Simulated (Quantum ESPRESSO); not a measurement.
# CdS (Hawleyite): modes at Γ and the response to a field, part 2 of 2

Aim: the zone-centre modes of CdS (Hawleyite).

Quantum ESPRESSO 7.5; DFT LDA, scalar-relativistic, plane waves, GBRV ultrasoft pseudopotentials.

So far. Step 4 (Relaxation): Little changed from the start: no atom moved by 0.005 Å and no cell edge by 0.1 %. Step 5 (Ground state): The cell stands at 0.29 GPa, close enough for stiff modes, while soft ones can move. The relaxed cell has a = 5.749 Å (conventional setting).

## 6. Zone-centre response

At q = 0 one unit cell holds all displacements; symmetry groups them into irreducible representations that are solved one by one. The response to a field gives ε∞ and the Born charges, which polar modes need.

ph.in reads:

```
phonons
 &inputph
    prefix='x',
    outdir='./tmp',
    fildyn='g.dyn',
    tr2_ph=1.0d-18,
    epsil=.true.,
 /
0.000000000000 0.000000000000 0.000000000000
```

Run with:

```
$ OMP_NUM_THREADS=1 mpirun -n 4 ph.x -nk 4 -in ph.in > ph.out
```

The program printed:

```text
[banners, grids, parts of the stress and lines that vanish by symmetry left out]
[banner, memory and clock lines left out]
Program PHONON v.7.5

     ./tmp/x.save/

     IMPORTANT: XC functional enforced from input :
     Exchange-correlation= PZ
                           (   1   1   0   0   0   0   0)
     Any further DFT definition will be discarded
     Please, verify this is what you really want

     G-vector sticks info

     negative rho (up, down):  1.980E-02 0.000E+00
     Reading collected, re-writing distributed wavefunctions in ./tmp/

     Number and degeneracy of irreps per q-point
       N         xq(1)         xq(2)         xq(3)   N irreps
       1   0.000000000   0.000000000   0.000000000       2
        3   3

     Calculation of q =    0.0000000   0.0000000   0.0000000

     phonons

     bravais-lattice index     =            0
     lattice parameter (alat)  =       7.6816  a.u.
     unit-cell volume          =     320.5030 (a.u.)^3
     number of atoms/cell      =            2
     number of atomic types    =            2
     kinetic-energy cut-off    =      50.0000  Ry
     charge density cut-off    =     400.0000  Ry
     convergence threshold     =      1.0E-18
     beta                      =       0.7000
     number of iterations used =            4
     Exchange-correlation= PZ
                           (   1   1   0   0   0   0   0)

     celldm(1)=    7.68155  celldm(2)=    0.00000  celldm(3)=    0.00000
     celldm(4)=    0.00000  celldm(5)=    0.00000  celldm(6)=    0.00000

     crystal axes: (cart. coord. in units of alat)
               a(1) = ( -0.7071  0.0000  0.7071 )
               a(2) = (  0.0000  0.7071  0.7071 )
               a(3) = ( -0.7071  0.7071  0.0000 )

     reciprocal axes: (cart. coord. in units 2 pi/alat)
               b(1) = ( -0.7071 -0.7071  0.7071 )
               b(2) = (  0.7071  0.7071  0.7071 )
               b(3) = ( -0.7071  0.7071 -0.7071 )

     Atoms inside the unit cell:

     Cartesian axes

     site n.  atom      mass           positions (alat units)
        1  Cd    112.4140   tau(    1) = (    0.00000    0.00000    0.00000  )
        2  S      32.0600   tau(    2) = (   -0.35355    0.35355    0.35355  )

     Computing dynamical matrix for
                    q = (   0.0000000   0.0000000   0.0000000 )

     25 Sym.Ops. (with q -> -q+G )

     G cutoff =  597.8583  (  43407 G-vectors)     FFT grid: ( 50, 50, 50)
     G cutoff =  298.9292  (  15353 G-vectors)  smooth grid: ( 36, 36, 36)
     number of k points=    29
                       cart. coord. in units 2pi/alat
        k(    1) = (   0.0000000   0.0000000   0.0000000), wk =   0.0039062
        k(    2) = (  -0.0883883   0.0883883  -0.0883883), wk =   0.0312500
        k(    3) = (  -0.1767767   0.1767767  -0.1767767), wk =   0.0312500
        [... further k-points left out ...]

     PseudoPot. # 1 for Cd read from file:
     ./pseudo/Cd.upf
     Pseudo is Ultrasoft + core correction, Zval = 12.0
     Using radial grid of  889 points,  6 beta functions with:
                l(1) =   0
                l(2) =   0
                l(3) =   1
                l(4) =   1
                l(5) =   2
                l(6) =   2
     Q(r) pseudized with  6 coefficients,  rinner =    1.000   1.000   1.000
                                                       1.000   1.000

     PseudoPot. # 2 for S  read from file:
     ./pseudo/S.upf
     Pseudo is Ultrasoft + core correction, Zval =  6.0
     Using radial grid of  907 points,  6 beta functions with:
                l(1) =   0
                l(2) =   0
                l(3) =   1
                l(4) =   1
                l(5) =   2
                l(6) =   2
     Q(r) pseudized with  8 coefficients,  rinner =    1.300   1.300   1.300
                                                       1.300   1.300

     Mode symmetry, T_d (-43m)  point group:

     Electric field:
     Dielectric constant
     Born effective charges as d Force / d E

     Atomic displacements:
     There are    2 irreducible representations

     Representation     1      3 modes -  To be done

     Representation     2      3 modes -  To be done

     Alpha used in Ewald sum =   2.8000

     negative rho (up, down):  1.980E-02 0.000E+00

     Electric Fields Calculation

      iter #   1   av.it.:   8.5
      thresh= 1.000E-02 alpha_mix =  0.700 |ddv_scf|^2 =  9.968E-08

      iter #   2   av.it.:  17.3
      thresh= 3.157E-05 alpha_mix =  0.700 |ddv_scf|^2 =  8.909E-09

      iter #   3   av.it.:  16.9
      thresh= 9.439E-06 alpha_mix =  0.700 |ddv_scf|^2 =  1.011E-10

      iter #   4   av.it.:  17.0
      thresh= 1.005E-06 alpha_mix =  0.700 |ddv_scf|^2 =  3.948E-12

      iter #   5   av.it.:  17.1
      thresh= 1.987E-07 alpha_mix =  0.700 |ddv_scf|^2 =  2.832E-13

      iter #   6   av.it.:  17.1
      thresh= 5.321E-08 alpha_mix =  0.700 |ddv_scf|^2 =  1.671E-15

      iter #   7   av.it.:  17.1
      thresh= 4.088E-09 alpha_mix =  0.700 |ddv_scf|^2 =  3.645E-17

      iter #   8   av.it.:  17.5
      thresh= 6.037E-10 alpha_mix =  0.700 |ddv_scf|^2 =  1.818E-19

     End of electric fields calculation

          Dielectric constant in cartesian axis

          (       7.622638986      -0.000000000       0.000000000 )
          (      -0.000000000       7.622638986      -0.000000000 )
          (       0.000000000      -0.000000000       7.622638986 )

          Effective charges (d Force / dE) in cartesian axis without acoustic sum rule applied (asr)

           atom    1  Cd    Mean Z*:        2.16583
      Ex  (        2.16583       -0.00000       -0.00000 )
      Ey  (       -0.00000        2.16583        0.00000 )
      Ez  (       -0.00000        0.00000        2.16583 )
           atom    2  S     Mean Z*:       -2.19177
      Ex  (       -2.19177       -0.00000       -0.00000 )
      Ey  (       -0.00000       -2.19177        0.00000 )
      Ez  (       -0.00000        0.00000       -2.19177 )

          Effective charges Sum: Mean:       -0.02594
             -0.02594       -0.00000       -0.00000
             -0.00000       -0.02594        0.00000
             -0.00000        0.00000       -0.02594

          Effective charges (d Force / dE) in cartesian axis with asr applied:
           atom    1  Cd    Mean Z*:        2.17880
      E*x (        2.17880       -0.00000        0.00000 )
      E*y (       -0.00000        2.17880       -0.00000 )
      E*z (        0.00000        0.00000        2.17880 )
           atom    2  S     Mean Z*:       -2.17880
      E*x (       -2.17880        0.00000       -0.00000 )
      E*y (        0.00000       -2.17880        0.00000 )
      E*z (       -0.00000       -0.00000       -2.17880 )

     Representation #   1 modes #   1   2   3

     Self-consistent Calculation

      iter #   1   av.it.:   7.1
      thresh= 1.000E-02 alpha_mix =  0.700 |ddv_scf|^2 =  8.817E-08

      iter #   2   av.it.:  17.7
      thresh= 2.969E-05 alpha_mix =  0.700 |ddv_scf|^2 =  1.103E-08

      iter #   3   av.it.:  17.3
      thresh= 1.050E-05 alpha_mix =  0.700 |ddv_scf|^2 =  1.136E-10

      iter #   4   av.it.:  17.5
      thresh= 1.066E-06 alpha_mix =  0.700 |ddv_scf|^2 =  3.451E-12

      iter #   5   av.it.:  17.5
      thresh= 1.858E-07 alpha_mix =  0.700 |ddv_scf|^2 =  9.668E-14

      iter #   6   av.it.:  17.8
      thresh= 3.109E-08 alpha_mix =  0.700 |ddv_scf|^2 =  4.239E-16

[...]
End of self-consistent calculation

     Convergence has been achieved

     Representation #   2 modes #   4   5   6

     Self-consistent Calculation

[...]
iter #   2   av.it.:  17.5
      thresh= 9.547E-05 alpha_mix =  0.700 |ddv_scf|^2 =  1.314E-07

      iter #   3   av.it.:  17.5
      thresh= 3.625E-05 alpha_mix =  0.700 |ddv_scf|^2 =  1.478E-10

      iter #   4   av.it.:  18.2
      thresh= 1.216E-06 alpha_mix =  0.700 |ddv_scf|^2 =  6.290E-12

      iter #   5   av.it.:  18.3
      thresh= 2.508E-07 alpha_mix =  0.700 |ddv_scf|^2 =  1.229E-13

      iter #   6   av.it.:  17.9
      thresh= 3.505E-08 alpha_mix =  0.700 |ddv_scf|^2 =  3.743E-16

      iter #   7   av.it.:  18.1
      thresh= 1.935E-09 alpha_mix =  0.700 |ddv_scf|^2 =  9.533E-18

      iter #   8   av.it.:  17.9
      thresh= 3.087E-10 alpha_mix =  0.700 |ddv_scf|^2 =  1.355E-19

     End of self-consistent calculation

     Convergence has been achieved

     Number of q in the star =    1
     List of q in the star:
          1   0.000000000   0.000000000   0.000000000

          Dielectric constant in cartesian axis

          (       7.622638986      -0.000000000       0.000000000 )
          (      -0.000000000       7.622638986      -0.000000000 )
          (       0.000000000      -0.000000000       7.622638986 )

          Effective charges (d Force / dE) in cartesian axis without acoustic sum rule applied (asr)

           atom    1  Cd    Mean Z*:        2.16583
      Ex  (        2.16583       -0.00000       -0.00000 )
      Ey  (       -0.00000        2.16583        0.00000 )
      Ez  (       -0.00000        0.00000        2.16583 )
           atom    2  S     Mean Z*:       -2.19177
      Ex  (       -2.19177       -0.00000       -0.00000 )
      Ey  (       -0.00000       -2.19177        0.00000 )
      Ez  (       -0.00000        0.00000       -2.19177 )

          Effective charges Sum: Mean:       -0.02594
             -0.02594       -0.00000       -0.00000
             -0.00000       -0.02594        0.00000
             -0.00000        0.00000       -0.02594

          Effective charges (d Force / dE) in cartesian axis with asr applied:
           atom    1  Cd    Mean Z*:        2.17880
      E*x (        2.17880       -0.00000        0.00000 )
      E*y (       -0.00000        2.17880       -0.00000 )
      E*z (        0.00000        0.00000        2.17880 )
           atom    2  S     Mean Z*:       -2.17880
      E*x (       -2.17880        0.00000       -0.00000 )
      E*y (        0.00000       -2.17880        0.00000 )
      E*z (       -0.00000       -0.00000       -2.17880 )

     Diagonalizing the dynamical matrix

     q = (    0.000000000   0.000000000   0.000000000 )

 **************************************************************************
     freq (    1) =      -0.196699 [THz] =      -6.561178 [cm-1]
     freq (    2) =      -0.196699 [THz] =      -6.561178 [cm-1]
     freq (    3) =      -0.196699 [THz] =      -6.561178 [cm-1]
     freq (    4) =       7.443343 [THz] =     248.283213 [cm-1]
     freq (    5) =       7.443343 [THz] =     248.283213 [cm-1]
     freq (    6) =       7.443343 [THz] =     248.283213 [cm-1]
 **************************************************************************

     Mode symmetry, T_d (-43m)  point group:

     freq (   1-   3) =         -6.6  [cm-1]   --> T_2  G_15 P_4   I+R
     freq (   4-   6) =        248.3  [cm-1]   --> T_2  G_15 P_4   I+R
```

Wall time 2.3 min (4 MPI ranks of Arm Neoverse V1, shared host); 9.1 min of CPU time.

Numbers from this step:

- miss of the charge sum rule: 0.02594 e
- largest acoustic frequency at the zone centre before the sum rule: -6.56 cm⁻¹
- highest optical zone-centre mode (no LO-TO term): 248.3 cm⁻¹
- lowest optical zone-centre mode: 248.3 cm⁻¹
- mean high-frequency dielectric constant: 7.623
- largest Born charge in size (third of the trace): 2.192 e

Born charge (rows field, columns displacement), before the sum rule (e), principal values of the symmetric part by kind of site:

| atom | atoms with these values | low | middle | high | mean |
| --- | --- | --- | --- | --- | --- |
| Cd1 | 1 | 2.17 | 2.17 | 2.17 | 2.17 |
| S2 | 1 | -2.19 | -2.19 | -2.19 | -2.19 |

In full for S2:

```
-2.19  0.00  0.00
 0.00 -2.19  0.00
 0.00  0.00 -2.19
```

High-frequency dielectric tensor:

```
7.62 0.00 0.00
0.00 7.62 0.00
0.00 0.00 7.62
```

The acoustic modes at Γ come out as far as 6.6 cm⁻¹ from zero, where they should vanish, a small numerical error; the Born charges miss their sum rule by 0.026 e, which is fair.

## 7. Zone-centre analysis

A rigid shift of the crystal must cost nothing, but grids and finite bases break this; the acoustic sum rule is imposed before the matrix is diagonalised again. With Born charges the intensities follow, and the static dielectric tensor.

dynmat.in reads:

```
 &input
    fildyn='g.dyn',
    asr='simple',
    fileig='dynmat.eig',
    lperm=.true.,
 /
```

Run with:

```
$ dynmat.x -in dynmat.in > dynmat.out
```

The program printed:

```text
[banner, memory and clock lines left out]
Program DYNMAT v.7.5

     Reading Dynamical Matrix from file g.dyn
     ...Force constants read
     ...epsilon and Z* read
     A direction for q was not specified:TO-LO splitting will be absent

     Polarizability (A^3 units)
     multiply by 0.311765 for Clausius-Mossotti correction
        25.029759   -0.000000    0.000000
        -0.000000   25.029759   -0.000000
         0.000000   -0.000000   25.029759

     IR activities are in (D/A)^2/amu units

# mode   [cm-1]    [THz]      IR
    1      0.00    0.0000    0.0000
    2      0.00    0.0000    0.0000
    3      0.00    0.0000    0.0000
    4    248.38    7.4462    4.3904
    5    248.38    7.4462    4.3904
    6    248.38    7.4462    4.3904

Electronic dielectric permittivity tensor (relative, adimensional)
         7.622639   -0.000000    0.000000
        -0.000000    7.622639   -0.000000
         0.000000   -0.000000    7.622639

 ... with zone-center polar mode contributions
        10.818603    0.000000    0.000000
         0.000000   10.818603    0.000000
         0.000000    0.000000   10.818603
```

Elapsed: 0.46 s, on 1 thread.

Read from the output:

| Quantity | Value |
| --- | --- |
| highest optical zone-centre mode (no LO-TO term) | 248.4 cm⁻¹ |
| lowest optical zone-centre mode | 248.4 cm⁻¹ |
| mean static dielectric constant | 10.82 |

Unit eigenvectors of the mass-weighted matrix after the sum rule; no LO-TO term. Modes at Γ, with each element's share of the kinetic energy:

| mode | frequency (cm⁻¹) | symmetry | Cd % | S % |
| --- | --- | --- | --- | --- |
| 1 | 0.0 | acoustic | 78 | 22 |
| 2 | 0.0 | acoustic | 78 | 22 |
| 3 | 0.0 | acoustic | 78 | 22 |
| 4 | 248.4 | T2 | 22 | 78 |
| 5 | 248.4 | T2 | 22 | 78 |
| 6 | 248.4 | T2 | 22 | 78 |

Displacements in mode 5 (248.4 cm⁻¹), the largest set to 1:
```
Cd1  0.00  0.00 -0.29
S2   0.00  0.00  1.00
```

Degenerate modes summed, no LO-TO term. Infrared lines, with heights relative to the strongest:

| position (cm⁻¹) | lines merged | label | IR intensity, relative |
| --- | --- | --- | --- |
| 248 | 3 | T2 | 100 |

Static dielectric tensor (ions relaxed, fixed cell):

```
10.82  0.00  0.00
 0.00 10.82  0.00
 0.00  0.00 10.82
```

The rule moves no optical mode by more than 0.2 cm⁻¹.

## 8. The LO-TO splitting (1 0 0)

A longitudinal polar mode sets up a macroscopic field that stiffens it; the term hangs on the direction from which q goes to zero.

dynmat.in reads:

```
 &input
    fildyn='g.dyn',
    asr='simple',
    fileig='dynmat.eig',
    q(1)=1.0,
    q(2)=0.0,
    q(3)=0.0,
 /
```

Run with:

```
$ dynmat.x -in dynmat.in > dynmat.out
```

The program printed:

```text
[banner, memory and clock lines left out]
Program DYNMAT v.7.5

     Reading Dynamical Matrix from file g.dyn
     ...Force constants read
     ...epsilon and Z* read

     Polarizability (A^3 units)
     multiply by 0.311765 for Clausius-Mossotti correction
        25.029759   -0.000000    0.000000
        -0.000000   25.029759   -0.000000
         0.000000   -0.000000   25.029759

     IR activities are in (D/A)^2/amu units

# mode   [cm-1]    [THz]      IR
    1     -0.00   -0.0000    0.0000
    2      0.00    0.0000    0.0000
    3      0.00    0.0000    0.0000
    4    248.38    7.4462    4.3904
    5    248.38    7.4462    4.3904
    6    295.90    8.8709    4.3904
```

The job ended after 0.45 s (1 thread).

Numbers from this step:

```yaml
highest_mode_moved_by_the_lo_to_term: 295.9 cm⁻¹
```

Zone-centre frequencies as printed; negative means imaginary. Modes:

| mode | frequency (cm⁻¹) |
| --- | --- |
| 1 | 0 |
| 2 | 0 |
| 3 | 0 |
| 4 | 248.4 |
| 5 | 248.4 |
| 6 | 295.9 |

The field moves one mode, from 248 to 296 cm⁻¹; the others stay.

## 9. What came out

```json
{
  "space group after relaxation": "F-43m",
  "volume per atom": "23.7 Å³",
  "gap on the k-mesh": "0.920 eV",
  "highest optical zone-centre mode (no LO-TO term)": "248.4 cm⁻¹",
  "highest mode moved by the LO-TO term (probably not converged in the k mesh)": "295.9 cm⁻¹",
  "mean high-frequency dielectric constant (probably not converged in the k mesh)": "7.62",
  "largest Born charge in size (third of the trace) (probably not converged in the k mesh)": "2.19 e",
  "mean static dielectric constant (probably not converged in the k mesh)": "10.8",
  "imaginary optical modes at the zone centre (no q mesh in this session)": "none"
}
```

**Reading.** At the LDA level the optical modes of CdS (Hawleyite) at the zone centre (no LO-TO term) lie at 248 cm⁻¹. Along the directions run, the highest mode that the macroscopic field moves lies at 296 cm⁻¹. Lattice motion raises the mean dielectric constant from 7.623 to 10.82. ε∞, the Born charges and what follows from them are probably not converged in the k mesh. The Lyddane-Sachs-Teller relation holds: (ωLO/ωTO)² is 1.42 and ε₀/ε∞ is 1.42. These are harmonic frequencies at zero temperature: anharmonic shifts and linewidths and thermal expansion are left out.

[Host names and launcher messages were left out of these logs when they were recorded.]

[Logs are printed without paths, hosts, clocks, repeated set-up lines and the standing remarks that a program may print on its own settings, such as how far it seeks lower states.]

[Hosts, paths, dates, database ids (printed as entryN), source tags and the programs' standing remarks are cut or masked in the printed files.]
